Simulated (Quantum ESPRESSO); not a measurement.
# Angle-resolved view of the (100) face of wurtzite CdS (12-atom slab), part 3 of 6

How far below the vacuum do the levels of the (100) face of wurtzite CdS (12-atom slab) lie, and where along the normal do they sit? Spin–orbit coupling is left out of the bands unless a step names it.

Quantum ESPRESSO 7.5; DFT, PBEsol, plane waves, ultrasoft GBRV pseudopotentials, scalar-relativistic.

So far, gap on the k-mesh (eV): step 3 (self-consistent run) 1.39.

**5. Projected DOS and spectra**

projwfc.x splits the states by atom and shell, which the spectra need, since each shell has its own cross section.

projwfc.in

```
&projwfc
  prefix = 'pes'
  outdir = './tmp'
  filpdos = 'pes'
  ngauss = 0
  degauss = 0.00882
  DeltaE = 0.05
  Emin = -29.41
  Emax = 12.59
/
```

Run with:

```sh
> OMP_NUM_THREADS=1 mpirun -n 4 projwfc.x -in projwfc.in > projwfc.out
```

The program printed:

```text
[banner, memory and clock lines left out]
Program PROJWFC v.7.5 starts

          URL

     ./tmp/pes.save/

     IMPORTANT: XC functional enforced from input :
     Exchange-correlation= PBESOL
                           (   1   4  10   8   0   0   0)
     Any further DFT definition will be discarded
     Please, verify this is what you really want

     Check: negative core charge=   -0.000001

     negative rho (up, down):  1.239E-01 0.000E+00

     Gaussian broadening (read from input): ngauss,degauss=   0    0.008820

     Calling projwave ....
     one sub-group per band group will be used

     linear algebra parallelized on   4 procs

  Problem Sizes
  natomwfc =           78
  nx       =           39
  nbnd     =           72
  nkstot   =           12
  npwx     =         4337
  nkb      =          216

     Atomic states used for projection
     (read from pseudopotential files):

     state #   1: atom   1 (Cd ), wfc  1 (l=2 m= 1)
     state #   2: atom   1 (Cd ), wfc  1 (l=2 m= 2)
     state #   3: atom   1 (Cd ), wfc  1 (l=2 m= 3)
     state #   4: atom   1 (Cd ), wfc  1 (l=2 m= 4)
     state #   5: atom   1 (Cd ), wfc  1 (l=2 m= 5)
     state #   6: atom   1 (Cd ), wfc  2 (l=0 m= 1)
     state #   7: atom   1 (Cd ), wfc  3 (l=1 m= 1)
     state #   8: atom   1 (Cd ), wfc  3 (l=1 m= 2)
     state #   9: atom   1 (Cd ), wfc  3 (l=1 m= 3)
     state #  10: atom   2 (S  ), wfc  1 (l=0 m= 1)
     state #  11: atom   2 (S  ), wfc  2 (l=1 m= 1)
     state #  12: atom   2 (S  ), wfc  2 (l=1 m= 2)
     state #  13: atom   2 (S  ), wfc  2 (l=1 m= 3)
     state #  14: atom   3 (Cd ), wfc  1 (l=2 m= 1)
     state #  15: atom   3 (Cd ), wfc  1 (l=2 m= 2)
     state #  16: atom   3 (Cd ), wfc  1 (l=2 m= 3)
     state #  17: atom   3 (Cd ), wfc  1 (l=2 m= 4)
     state #  18: atom   3 (Cd ), wfc  1 (l=2 m= 5)
     state #  19: atom   3 (Cd ), wfc  2 (l=0 m= 1)
     state #  20: atom   3 (Cd ), wfc  3 (l=1 m= 1)
[...]
state #  23: atom   4 (S  ), wfc  1 (l=0 m= 1)
     state #  24: atom   4 (S  ), wfc  2 (l=1 m= 1)
     state #  25: atom   4 (S  ), wfc  2 (l=1 m= 2)
     state #  26: atom   4 (S  ), wfc  2 (l=1 m= 3)
[...]
state #  36: atom   6 (S  ), wfc  1 (l=0 m= 1)
     state #  37: atom   6 (S  ), wfc  2 (l=1 m= 1)
     state #  38: atom   6 (S  ), wfc  2 (l=1 m= 2)
     state #  39: atom   6 (S  ), wfc  2 (l=1 m= 3)
[...]
state #  49: atom   8 (S  ), wfc  1 (l=0 m= 1)
     state #  50: atom   8 (S  ), wfc  2 (l=1 m= 1)
     state #  51: atom   8 (S  ), wfc  2 (l=1 m= 2)
     state #  52: atom   8 (S  ), wfc  2 (l=1 m= 3)
[...]
state #  62: atom  10 (S  ), wfc  1 (l=0 m= 1)
     state #  63: atom  10 (S  ), wfc  2 (l=1 m= 1)
     state #  64: atom  10 (S  ), wfc  2 (l=1 m= 2)
     state #  65: atom  10 (S  ), wfc  2 (l=1 m= 3)
[...]
state #  67: atom  11 (Cd ), wfc  1 (l=2 m= 2)
     state #  68: atom  11 (Cd ), wfc  1 (l=2 m= 3)
     state #  69: atom  11 (Cd ), wfc  1 (l=2 m= 4)
     state #  70: atom  11 (Cd ), wfc  1 (l=2 m= 5)
     state #  71: atom  11 (Cd ), wfc  2 (l=0 m= 1)
     state #  72: atom  11 (Cd ), wfc  3 (l=1 m= 1)
     state #  73: atom  11 (Cd ), wfc  3 (l=1 m= 2)
     state #  74: atom  11 (Cd ), wfc  3 (l=1 m= 3)
     state #  75: atom  12 (S  ), wfc  1 (l=0 m= 1)
     state #  76: atom  12 (S  ), wfc  2 (l=1 m= 1)
     state #  77: atom  12 (S  ), wfc  2 (l=1 m= 2)
     state #  78: atom  12 (S  ), wfc  2 (l=1 m= 3)

 k =   0.0000000000  0.0000000000  0.0000000000
==== e(   1) =   -12.61352 eV ====
     psi = 0.249*[#  23]+0.249*[#  62]+0.093*[#  36]+0.093*[#  49]+0.043*[#  32]
          +0.043*[#  45]+0.037*[#   6]+0.037*[#  71]+0.025*[#  19]+0.025*[#  58]
          +0.019*[#  10]+0.019*[#  75]+0.007*[#   7]+0.007*[#  72]+0.006*[#   1]
          +0.006*[#  66]+0.005*[#   9]+0.005*[#  74]+0.003*[#  20]+0.003*[#  59]
          +0.003*[#   4]+0.002*[#   3]+0.003*[#  22]+0.003*[#  61]+0.003*[#  69]
          +0.002*[#  68]+0.002*[#  33]+0.002*[#  46]+0.001*[#  17]+0.001*[#  56]

    |psi|^2 = 0.999
==== e(   2) =   -12.51767 eV ====
     psi = 0.337*[#  23]+0.337*[#  62]+0.043*[#   6]+0.043*[#  71]+0.028*[#  33]
          +0.028*[#  46]+0.021*[#  10]+0.021*[#  75]+0.015*[#  19]+0.015*[#  58]
          +0.009*[#   1]+0.009*[#  66]+0.008*[#   9]+0.008*[#  74]+0.005*[#  22]
          +0.005*[#  32]+0.005*[#  45]+0.005*[#  61]+0.005*[#  27]+0.005*[#  40]
          +0.004*[#   4]+0.004*[#  69]+0.004*[#   3]+0.004*[#   7]+0.004*[#  68]
          +0.004*[#  72]+0.002*[#  29]+0.002*[#  42]+0.002*[#  14]+0.002*[#  17]
          +0.002*[#  53]+0.002*[#  56]+0.002*[#  35]+0.002*[#  48]+0.001*[#  20]
          +0.001*[#  59]
    |psi|^2 = 0.999
==== e(   3) =   -12.24037 eV ====
     psi = 0.265*[#  36]+0.265*[#  49]+0.092*[#  23]+0.092*[#  62]+0.035*[#  33]
          +0.035*[#  46]+0.032*[#  32]+0.032*[#  45]+0.019*[#  20]+0.019*[#  59]
          +0.013*[#  27]+0.013*[#  40]+0.007*[#   6]+0.007*[#  71]+0.007*[#  14]
          +0.007*[#  53]+0.006*[#  22]+0.006*[#  61]+0.005*[#  29]+0.005*[#  42]
          +0.004*[#   9]+0.004*[#  74]+0.003*[#   1]+0.003*[#  35]+0.003*[#  48]
          +0.003*[#  66]+0.002*[#   4]+0.002*[#  69]+0.001*[#  10]+0.001*[#  16]
          +0.001*[#  55]+0.001*[#  75]+0.001*[#   3]+0.001*[#  68]
    |psi|^2 = 0.999
==== e(   4) =   -12.05049 eV ====
     psi = 0.347*[#  36]+0.347*[#  49]+0.043*[#  35]+0.043*[#  48]+0.034*[#  30]
[...]
+0.002*[#  42]+0.001*[#   4]+0.001*[#  69]
    |psi|^2 = 0.999
==== e(   5) =   -11.75086 eV ====
     psi = 0.337*[#  10]+0.337*[#  75]+0.030*[#   9]+0.030*[#  74]+0.025*[#  19]
[...]
+0.002*[#  55]+0.001*[#   1]+0.001*[#  66]
    |psi|^2 = 0.999
==== e(   6) =   -11.73888 eV ====
     psi = 0.321*[#  10]+0.321*[#  75]+0.028*[#   9]+0.028*[#  74]+0.026*[#  20]
[...]
+0.001*[#  66]
    |psi|^2 = 0.999
==== e(   7) =    -8.16571 eV ====
     psi = 0.301*[#   5]+0.301*[#  70]+0.099*[#   2]+0.099*[#  67]+0.033*[#  25]
[...]
+0.001*[#  51]
    |psi|^2 = 0.998
==== e(   8) =    -8.16048 eV ====
     psi = 0.314*[#   5]+0.314*[#  70]+0.098*[#   2]+0.098*[#  67]+0.033*[#  25]
[...]
+0.007*[#  15]+0.007*[#  54]+0.006*[#  12]+0.006*[#  77]
    |psi|^2 = 0.998
==== e(   9) =    -7.98246 eV ====
     psi = 0.275*[#   4]+0.275*[#  69]+0.071*[#  17]+0.071*[#  56]+0.047*[#   3]
[...]
|psi|^2 = 0.999
==== e(  10) =    -7.97639 eV ====
     psi = 0.270*[#   4]+0.270*[#  69]+0.062*[#  17]+0.062*[#  56]+0.049*[#   3]
[...]
|psi|^2 = 0.998
[...]
+0.001*[#  62]
    |psi|^2 = 0.998
[...]
+0.002*[#  58]+0.003*[#  62]+0.002*[#  27]+0.002*[#  40]
[...]
+0.002*[#  77]
[...]
+0.001*[#  78]
[...]
+0.001*[#  47]
[...]
+0.001*[#  13]+0.001*[#  78]
[...]
+0.009*[#  16]+0.009*[#  55]+0.004*[#   4]+0.004*[#  69]
[...]
+0.001*[#  26]+0.001*[#  33]+0.001*[#  46]+0.001*[#  65]
[...]
+0.012*[#  12]+0.012*[#  77]+0.005*[#   2]+0.005*[#  67]
[...]
+0.006*[#  28]+0.006*[#  41]+0.001*[#  25]+0.001*[#  64]
[...]
+0.002*[#  26]+0.002*[#  65]+0.001*[#  36]+0.001*[#  49]
[...]
+0.010*[#   5]+0.010*[#  12]+0.010*[#  70]+0.010*[#  77]
[...]
+0.006*[#   2]+0.006*[#  67]
[...]
+0.001*[#  75]+0.001*[#  35]+0.001*[#  48]
[...]
+0.001*[#   9]+0.001*[#  74]
[...]
+0.001*[#  62]+0.001*[#  72]
[...]
+0.001*[#  46]
[...]
+0.001*[#   4]+0.001*[#  30]+0.001*[#  43]+0.001*[#  69]
[...]
+0.001*[#  35]+0.001*[#  48]+0.001*[#   1]+0.001*[#  66]
[...]
+0.001*[#  49]+0.001*[#  72]+0.001*[#  27]+0.001*[#  40]
[...]
+0.001*[#  42]+0.001*[#  52]
[...]
+0.001*[#  15]+0.001*[#  54]
[...]
+0.003*[#  47]+0.002*[#  28]+0.002*[#  41]
[...]
+0.003*[#  68]+0.001*[#   9]+0.001*[#  74]
[...]
+0.001*[#  15]+0.001*[#  54]+0.001*[#  67]+0.001*[#  73]
[...]
+0.001*[#  45]+0.001*[#  35]+0.001*[#  48]
[...]
+0.001*[#  45]
[...]
+0.003*[#  67]+0.002*[#  34]+0.002*[#  47]
[...]
+0.003*[#   8]+0.003*[#  73]+0.002*[#   2]+0.002*[#  67]
[...]
+0.002*[#  66]+0.001*[#  17]+0.001*[#  56]
[...]
+0.002*[#   1]+0.002*[#  66]
[...]
+0.001*[#  17]+0.001*[#  56]+0.001*[#   4]+0.001*[#  69]
[...]
+0.001*[#  58]
[...]
+0.002*[#  75]+0.001*[#  36]+0.001*[#  49]
[...]
+0.004*[#  65]+0.001*[#  36]+0.001*[#  49]
[...]
+0.001*[#  50]+0.001*[#  22]+0.001*[#  61]
[...]
+0.003*[#  13]+0.003*[#  78]
[...]
+0.001*[#  60]+0.001*[#  77]
[...]
+0.004*[#  75]
[...]
+0.002*[#  61]+0.001*[#  10]+0.001*[#  75]
[...]
k =   0.0000000000  0.1540003437  0.0000000000
[...]
+0.001*[#  26]+0.001*[#  59]+0.001*[#  65]
[...]
+0.001*[#  40]
[...]
+0.001*[#  14]+0.001*[#  53]
[...]
+0.001*[#  48]
[...]
+0.001*[#  22]+0.001*[#  61]
[...]
+0.001*[#  10]+0.001*[#  75]
[...]
+0.002*[#  55]+0.001*[#  39]+0.001*[#  52]
[...]
+0.002*[#  45]+0.002*[#  58]
[...]
+0.001*[#  20]+0.001*[#  59]+0.001*[#  78]
[...]
+0.001*[#  36]+0.001*[#  49]
[...]
+0.001*[#  71]+0.001*[#  72]
[...]
+0.001*[#  39]+0.002*[#  45]+0.001*[#  52]
[...]
k =   0.0000000000 -0.3080006875  0.0000000000
[...]
+0.001*[#  22]+0.001*[#  61]+0.001*[#  76]+0.001*[#  78]
[...]
+0.001*[#  22]+0.001*[#  61]+0.001*[#  76]+0.001*[#  78]
[...]
+0.006*[#   5]+0.006*[#  70]+0.002*[#  12]+0.002*[#  77]
[...]
+0.006*[#   5]+0.006*[#  70]+0.002*[#  12]+0.002*[#  77]
[...]
+0.001*[#  26]
[...]
+0.001*[#  48]+0.001*[#  32]+0.001*[#  45]
[...]
+0.001*[#  48]+0.001*[#  32]+0.001*[#  45]
[...]
+0.020*[#  46]
[... cut ...]
6]+0.001*[#  13]+0.001*[#  78]
[...]
+0.001*[#  42]+0.001*[#  71]
[...]
+0.001*[#  42]+0.001*[#  71]
[...]
+0.001*[#  55]+0.001*[#  58]
[...]
+0.001*[#  55]+0.001*[#  58]
[...]
+0.002*[#  51]
[...]
+0.002*[#  51]
[...]
+0.002*[#  62]+0.001*[#  78]
[...]
+0.002*[#  62]+0.001*[#  78]
[...]
+0.004*[#  15]+0.004*[#  54]+0.001*[#  37]+0.001*[#  50]
[...]
+0.004*[#  15]+0.004*[#  54]+0.001*[#  37]+0.001*[#  50]
[...]
+0.001*[#  66]+0.001*[#  22]+0.001*[#  61]
[...]
+0.001*[#  66]+0.001*[#  22]+0.001*[#  61]
[...]
+0.001*[#   4]+0.001*[#  69]
[...]
+0.001*[#   4]+0.001*[#  69]
[...]
+0.001*[#  25]+0.001*[#  34]+0.001*[#  47]+0.001*[#  64]
[...]
+0.001*[#  25]+0.001*[#  34]+0.001*[#  47]+0.001*[#  64]
[...]
+0.002*[#  47]+0.001*[#   6]+0.001*[#  71]
[...]
+0.002*[#  47]+0.001*[#   6]+0.001*[#  71]
[...]
|psi|^2 = 0.998
==== e(  30) =    -7.29088 eV ====
     psi = 0.163*[#  16]+0.163*[#  55]+0.125*[#  18]+0.125*[#  57]+0.054*[#  14]
[...]
|psi|^2 = 0.998
==== e(  31) =    -7.16658 eV ====
     psi = 0.211*[#  17]+0.211*[#  56]+0.071*[#  14]+0.071*[#  53]+0.056*[#  16]
[...]
+0.001*[#  51]
    |psi|^2 = 0.998
==== e(  32) =    -7.16658 eV ====
     psi = 0.211*[#  17]+0.211*[#  56]+0.071*[#  14]+0.071*[#  53]+0.056*[#  16]
[...]
+0.001*[#  51]
    |psi|^2 = 0.998
==== e(  33) =    -6.99197 eV ====
     psi = 0.122*[#  14]+0.122*[#  53]+0.050*[#  28]+0.050*[#  41]+0.047*[#  15]
[...]
+0.001*[#  61]
    |psi|^2 = 0.999
==== e(  34) =    -6.99197 eV ====
     psi = 0.122*[#  14]+0.122*[#  53]+0.050*[#  28]+0.050*[#  41]+0.047*[#  15]
[...]
+0.001*[#  61]
    |psi|^2 = 0.999
==== e(  35) =    -6.88656 eV ====
     psi = 0.261*[#  15]+0.261*[#  54]+0.056*[#  18]+0.056*[#  57]+0.030*[#   4]
[...]
+0.002*[#  76]+0.002*[#   6]+0.002*[#  71]
    |psi|^2 = 0.999
==== e(  36) =    -6.88656 eV ====
     psi = 0.261*[#  15]+0.261*[#  54]+0.056*[#  18]+0.056*[#  57]+0.030*[#   4]
[...]
+0.019*[#  28]+0.019*[#  41]+0.013*[#   3]+0.013*[#  68]+0.012*[#  31]
          +0.012*[#  44]+0.011*[#  21]+0.011*[#  60]+0.010*[#  27]+0.010*[#  40]
          +0.008*[#  30]+0.008*[#  43]+0.005*[#  36]+0.005*[#  49]+0.004*[#   5]
          +0.004*[#  70]+0.004*[#   1]+0.004*[#  16]+0.004*[#  55]+0.004*[#  66]
          +0.002*[#   9]+0.002*[#  74]+0.002*[#  17]+0.002*[#  56]+0.002*[#  11]
          +0.002*[#  76]+0.002*[#   6]+0.002*[#  71]
    |psi|^2 = 0.999
==== e(  37) =    -4.40943 eV ====
     psi = 0.077*[#  38]+0.077*[#  51]+0.064*[#  25]+0.064*[#  64]+0.061*[#  32]
          +0.061*[#  45]+0.047*[#  19]+0.047*[#  58]+0.040*[#  12]+0.040*[#  77]
          +0.035*[#   6]+0.035*[#  71]+0.028*[#  26]+0.028*[#  65]+0.025*[#  39]
          +0.025*[#  52]+0.024*[#  37]+0.024*[#  50]+0.022*[#  34]+0.022*[#  47]
          +0.018*[#  24
```

The job ended after 2.8 s (4 MPI ranks of Arm Neoverse V1, shared host; 11 s of CPU time).

Numbers from this step:

- zero of energy: valence-band maximum
- gap from the DOS mesh: 1.391 eV
- share of occupied states in no projected shell: 0.0019 of the occupied states in the window

The DOS has structure finer than the step of the table below, so its rows give means over 0.5 eV, whole bins alone (the curve runs from -12.8 to 6.21 eV). Peaks (eV: height): total -11.59: 15, -7.69: 78.7, -3.99: 13.4, -1.29: 17; Cd 4d -7.69: 74.6; S 3p -3.99: 7.57, -2.19: 7.76, -1.29: 13.1, -0.89: 12.3; S 3s -12.29: 8.84, -11.89: 9.87, -11.59: 10.5; Cd 5p 3.11: 2.69, 3.61: 3.23, 4.41: 4.04, 5.61: 5.03.

DOS against E, zero at the valence-band maximum; means over each step; values in states/eV/cell:

| E (eV) | total | Cd 4d | S 3p | S 3s | Cd 5p | Cd 5s |
| --- | --- | --- | --- | --- | --- | --- |
| -12.5 | 4.26 | 0.252 | 0.0132 | 3.02 | 0.574 | 0.403 |
| -12.0 | 11.5 | 0.908 | 0.0216 | 8.18 | 1.83 | 0.514 |
| -11.5 | 8.26 | 0.831 | 0.0555 | 5.80 | 1.23 | 0.319 |
| -11.0 | 0.0312 | 0.00345 | 2.1e-4 | 0.0219 | 0.00476 | 8.5e-4 |
| -10.5 | 0 | 0 | 0 | 0 | 0 | 0 |
| -10.0 | 0 | 0 | 0 | 0 | 0 | 0 |
| -9.5 | 0 | 0 | 0 | 0 | 0 | 0 |
| -9.0 | 0 | 0 | 0 | 0 | 0 | 0 |
| -8.5 | 0.0196 | 0.0180 | 0.00148 | 0 | 3.9e-5 | 3.3e-5 |
| -8.0 | 18.8 | 17.6 | 0.994 | 0.0565 | 0.0698 | 0.0590 |
| -7.5 | 63.5 | 60.7 | 2.01 | 0.218 | 0.264 | 0.185 |
| -7.0 | 33.7 | 31.8 | 0.524 | 0.653 | 0.429 | 0.194 |
| -6.5 | 4.01 | 3.57 | 0.0449 | 0.256 | 0.118 | 0.0197 |
| -6.0 | 0 | 0 | 0 | 0 | 0 | 0 |
| -5.5 | 0 | 0 | 0 | 0 | 0 | 0 |
| -5.0 | 0.00200 | 0 | 0.00112 | 1.8e-5 | 3.1e-4 | 5.2e-4 |
| -4.5 | 1.10 | 0.0340 | 0.619 | 0.0113 | 0.129 | 0.305 |
| -4.0 | 9.87 | 0.468 | 5.57 | 0.195 | 0.793 | 2.82 |
| -3.5 | 5.54 | 0.321 | 3.14 | 0.162 | 0.402 | 1.50 |
| -3.0 | 5.02 | 0.290 | 2.93 | 0.221 | 0.681 | 0.897 |
| -2.5 | 5.97 | 0.290 | 3.77 | 0.155 | 1.12 | 0.623 |
| -2.0 | 8.94 | 0.403 | 6.16 | 0.140 | 1.77 | 0.458 |
| -1.5 | 12.6 | 0.642 | 9.48 | 0.0955 | 2.02 | 0.312 |
| -1.0 | 13.5 | 0.684 | 10.9 | 0.103 | 1.66 | 0.176 |
| -0.5 | 8.56 | 0.496 | 7.28 | 0.0462 | 0.657 | 0.0630 |
| 0.0 | 0.868 | 0.0653 | 0.744 | 8.5e-4 | 0.0550 | 9.7e-4 |
| 0.5 | 0.00139 | 1.1e-4 | 0.00121 | 0 | 6.3e-5 | 0 |
| 1.0 | 0.0170 | 1.5e-4 | 0.00352 | 0.00287 | 4.2e-4 | 0.00957 |
| 1.5 | 0.151 | 0.00131 | 0.0314 | 0.0255 | 0.00384 | 0.0850 |
| 2.0 | 0.724 | 0.00683 | 0.186 | 0.110 | 0.0801 | 0.323 |
| 2.5 | 1.40 | 0.0111 | 0.349 | 0.204 | 0.246 | 0.550 |
| 3.0 | 4.85 | 0.0325 | 0.892 | 0.607 | 1.56 | 1.56 |
| 3.5 | 7.42 | 0.0484 | 1.33 | 0.661 | 2.60 | 2.39 |
| 4.0 | 8.53 | 0.0575 | 1.76 | 0.483 | 2.85 | 2.78 |
| 4.5 | 8.23 | 0.0411 | 1.86 | 0.256 | 3.09 | 2.34 |
| 5.0 | 2.74 | 0.0158 | 0.549 | 0.0858 | 1.13 | 0.575 |
| 5.5 | 9.56 | 0.0495 | 1.41 | 0.371 | 4.29 | 1.17 |

Sums over each group's atoms; a table of it gives point samples, which can step over narrow peaks. Table of DOS of the group by E, zero at the valence-band maximum; 7 of 25 lines; values in states/eV:

| E (eV) | other layers: Cd 4d | layer 3: Cd 4d | middle: Cd 4d | layer 1: Cd 4d | layer 2: Cd 4d | other layers: S 3p | layer 1: S 3p |
| --- | --- | --- | --- | --- | --- | --- | --- |
| -12 | 0.185 | 0.323 | 0.323 | 0.0983 | 0.0864 | 0.00638 | 0.00256 |
| -11 | 1.2e-4 | 0 | 0 | 5.7e-5 | 6.8e-5 | 7.4e-6 | 5.9e-6 |
| -10 | 0 | 0 | 0 | 0 | 0 | 0 | 0 |
| -9 | 0 | 0 | 0 | 0 | 0 | 0 | 0 |
| -8 | 5.59 | 0.774 | 0.774 | 5.24 | 0.350 | 0.396 | 0.0677 |
| -7 | 12.5 | 2.66 | 2.66 | 1.30 | 11.2 | 0.181 | 0.110 |
| -6 | 0 | 0 | 0 | 0 | 0 | 0 | 0 |
| -5 | 0 | 0 | 0 | 0 | 0 | 0 | 0 |
| -4 | 0.175 | 0.0853 | 0.0853 | 0.0935 | 0.0815 | 1.90 | 0.481 |
| -3 | 0.0880 | 0.0585 | 0.0585 | 0.0413 | 0.0468 | 1.02 | 0.322 |
| -2 | 0.109 | 0.0759 | 0.0759 | 0.0554 | 0.0536 | 1.85 | 0.735 |
| -1 | 0.220 | 0.131 | 0.131 | 0.0959 | 0.124 | 3.94 | 2.63 |
| 0 | 0.0212 | 0.00626 | 0.00626 | 0.00775 | 0.0135 | 0.223 | 0.166 |
| 1 | 0 | 0 | 0 | 0 | 0 | 9.3e-5 | 8.6e-5 |
| 2 | 0.00362 | 6.9e-4 | 6.9e-4 | 0.00233 | 0.00128 | 0.0902 | 0.0613 |
| 3 | 0.0122 | 0.00540 | 0.00540 | 0.00851 | 0.00370 | 0.393 | 0.224 |
| 4 | 0.0204 | 0.0109 | 0.0109 | 0.0133 | 0.00709 | 0.684 | 0.352 |
| 5 | 0.00437 | 0.00198 | 0.00198 | 0.00184 | 0.00253 | 0.141 | 0.0843 |
| 6 | 0.0114 | 0.00328 | 0.00328 | 0.00686 | 0.00459 | 0.276 | 0.103 |

This run's widths, added to any smearing of the DOS itself: Gaussian 0.15 eV, Lorentzian 0.05 eV plus 0.03 an eV of depth. Intensity against binding energy, zero at the valence-band maximum; values in % of the maximum within 13 eV:

| binding energy (eV) | 21.2 eV | 60 eV | 1486.7 eV | 5950 eV | 9251.7 eV |
| --- | --- | --- | --- | --- | --- |
| -1.0 | 0.515 | 0.0963 | 0.102 | 0.124 | 0.153 |
| -0.5 | 0.896 | 0.125 | 0.131 | 0.159 | 0.197 |
| 0.0 | 6.05 | 0.422 | 0.424 | 0.441 | 0.511 |
| 0.5 | 54.8 | 2.88 | 2.89 | 2.95 | 3.48 |
| 1.0 | 72.7 | 3.61 | 3.81 | 4.35 | 5.49 |
| 1.5 | 61.6 | 3.13 | 3.50 | 4.54 | 6.20 |
| 2.0 | 40.2 | 2.11 | 2.53 | 4.08 | 6.19 |
| 2.5 | 25.3 | 1.54 | 1.96 | 3.88 | 6.42 |
| 3.0 | 21.9 | 1.57 | 2.13 | 4.84 | 8.42 |
| 3.5 | 21.2 | 1.65 | 2.27 | 5.79 | 10.6 |
| 4.0 | 36.2 | 2.48 | 3.60 | 9.93 | 18.7 |
| 4.5 | 6.17 | 0.906 | 1.08 | 2.04 | 3.36 |
| 5.0 | 1.92 | 0.980 | 1.02 | 1.21 | 1.47 |
| 5.5 | 1.97 | 1.55 | 1.57 | 1.70 | 1.85 |
| 6.0 | 3.28 | 3.10 | 3.13 | 3.27 | 3.43 |
| 6.5 | 12.0 | 12.4 | 12.5 | 13.1 | 13.7 |
| 7.0 | 56.6 | 59.7 | 59.6 | 60.8 | 62.0 |
| 7.5 | 97.7 | 97.6 | 98.6 | 98.6 | 98.6 |
| 8.0 | 38.3 | 38.0 | 36.4 | 36.4 | 36.5 |
| 8.5 | 6.02 | 5.98 | 5.86 | 6.00 | 6.13 |
| 9.0 | 2.40 | 2.38 | 2.39 | 2.58 | 2.76 |
| 9.5 | 1.33 | 1.33 | 1.39 | 1.66 | 1.92 |
| 10.0 | 0.851 | 0.903 | 1.02 | 1.44 | 1.86 |
| 10.5 | 0.598 | 0.747 | 0.975 | 1.80 | 2.60 |
| 11.0 | - | 0.989 | 1.66 | 4.09 | 6.42 |
| 11.5 | - | 3.38 | 6.84 | 19.3 | 31.3 |
| 12.0 | - | 3.38 | 8.21 | 24.2 | 39.6 |
| 12.5 | - | 1.64 | 3.90 | 11.7 | 19.3 |

(Continued in part 4 of 6.)

[Logs are printed without paths, hosts, clocks, repeated set-up lines and the standing remarks that a program may print on its own settings, such as how far it seeks lower states.]

[Hosts, paths, dates, database ids (printed as entryN), source tags and the programs' standing remarks are cut or masked in the printed files.]

[Maps of the electrostatic potential energy from the unnamed code leave out the sawtooth potential of an applied field or a dipole correction, so their vacuum need not be flat; work functions include it.]
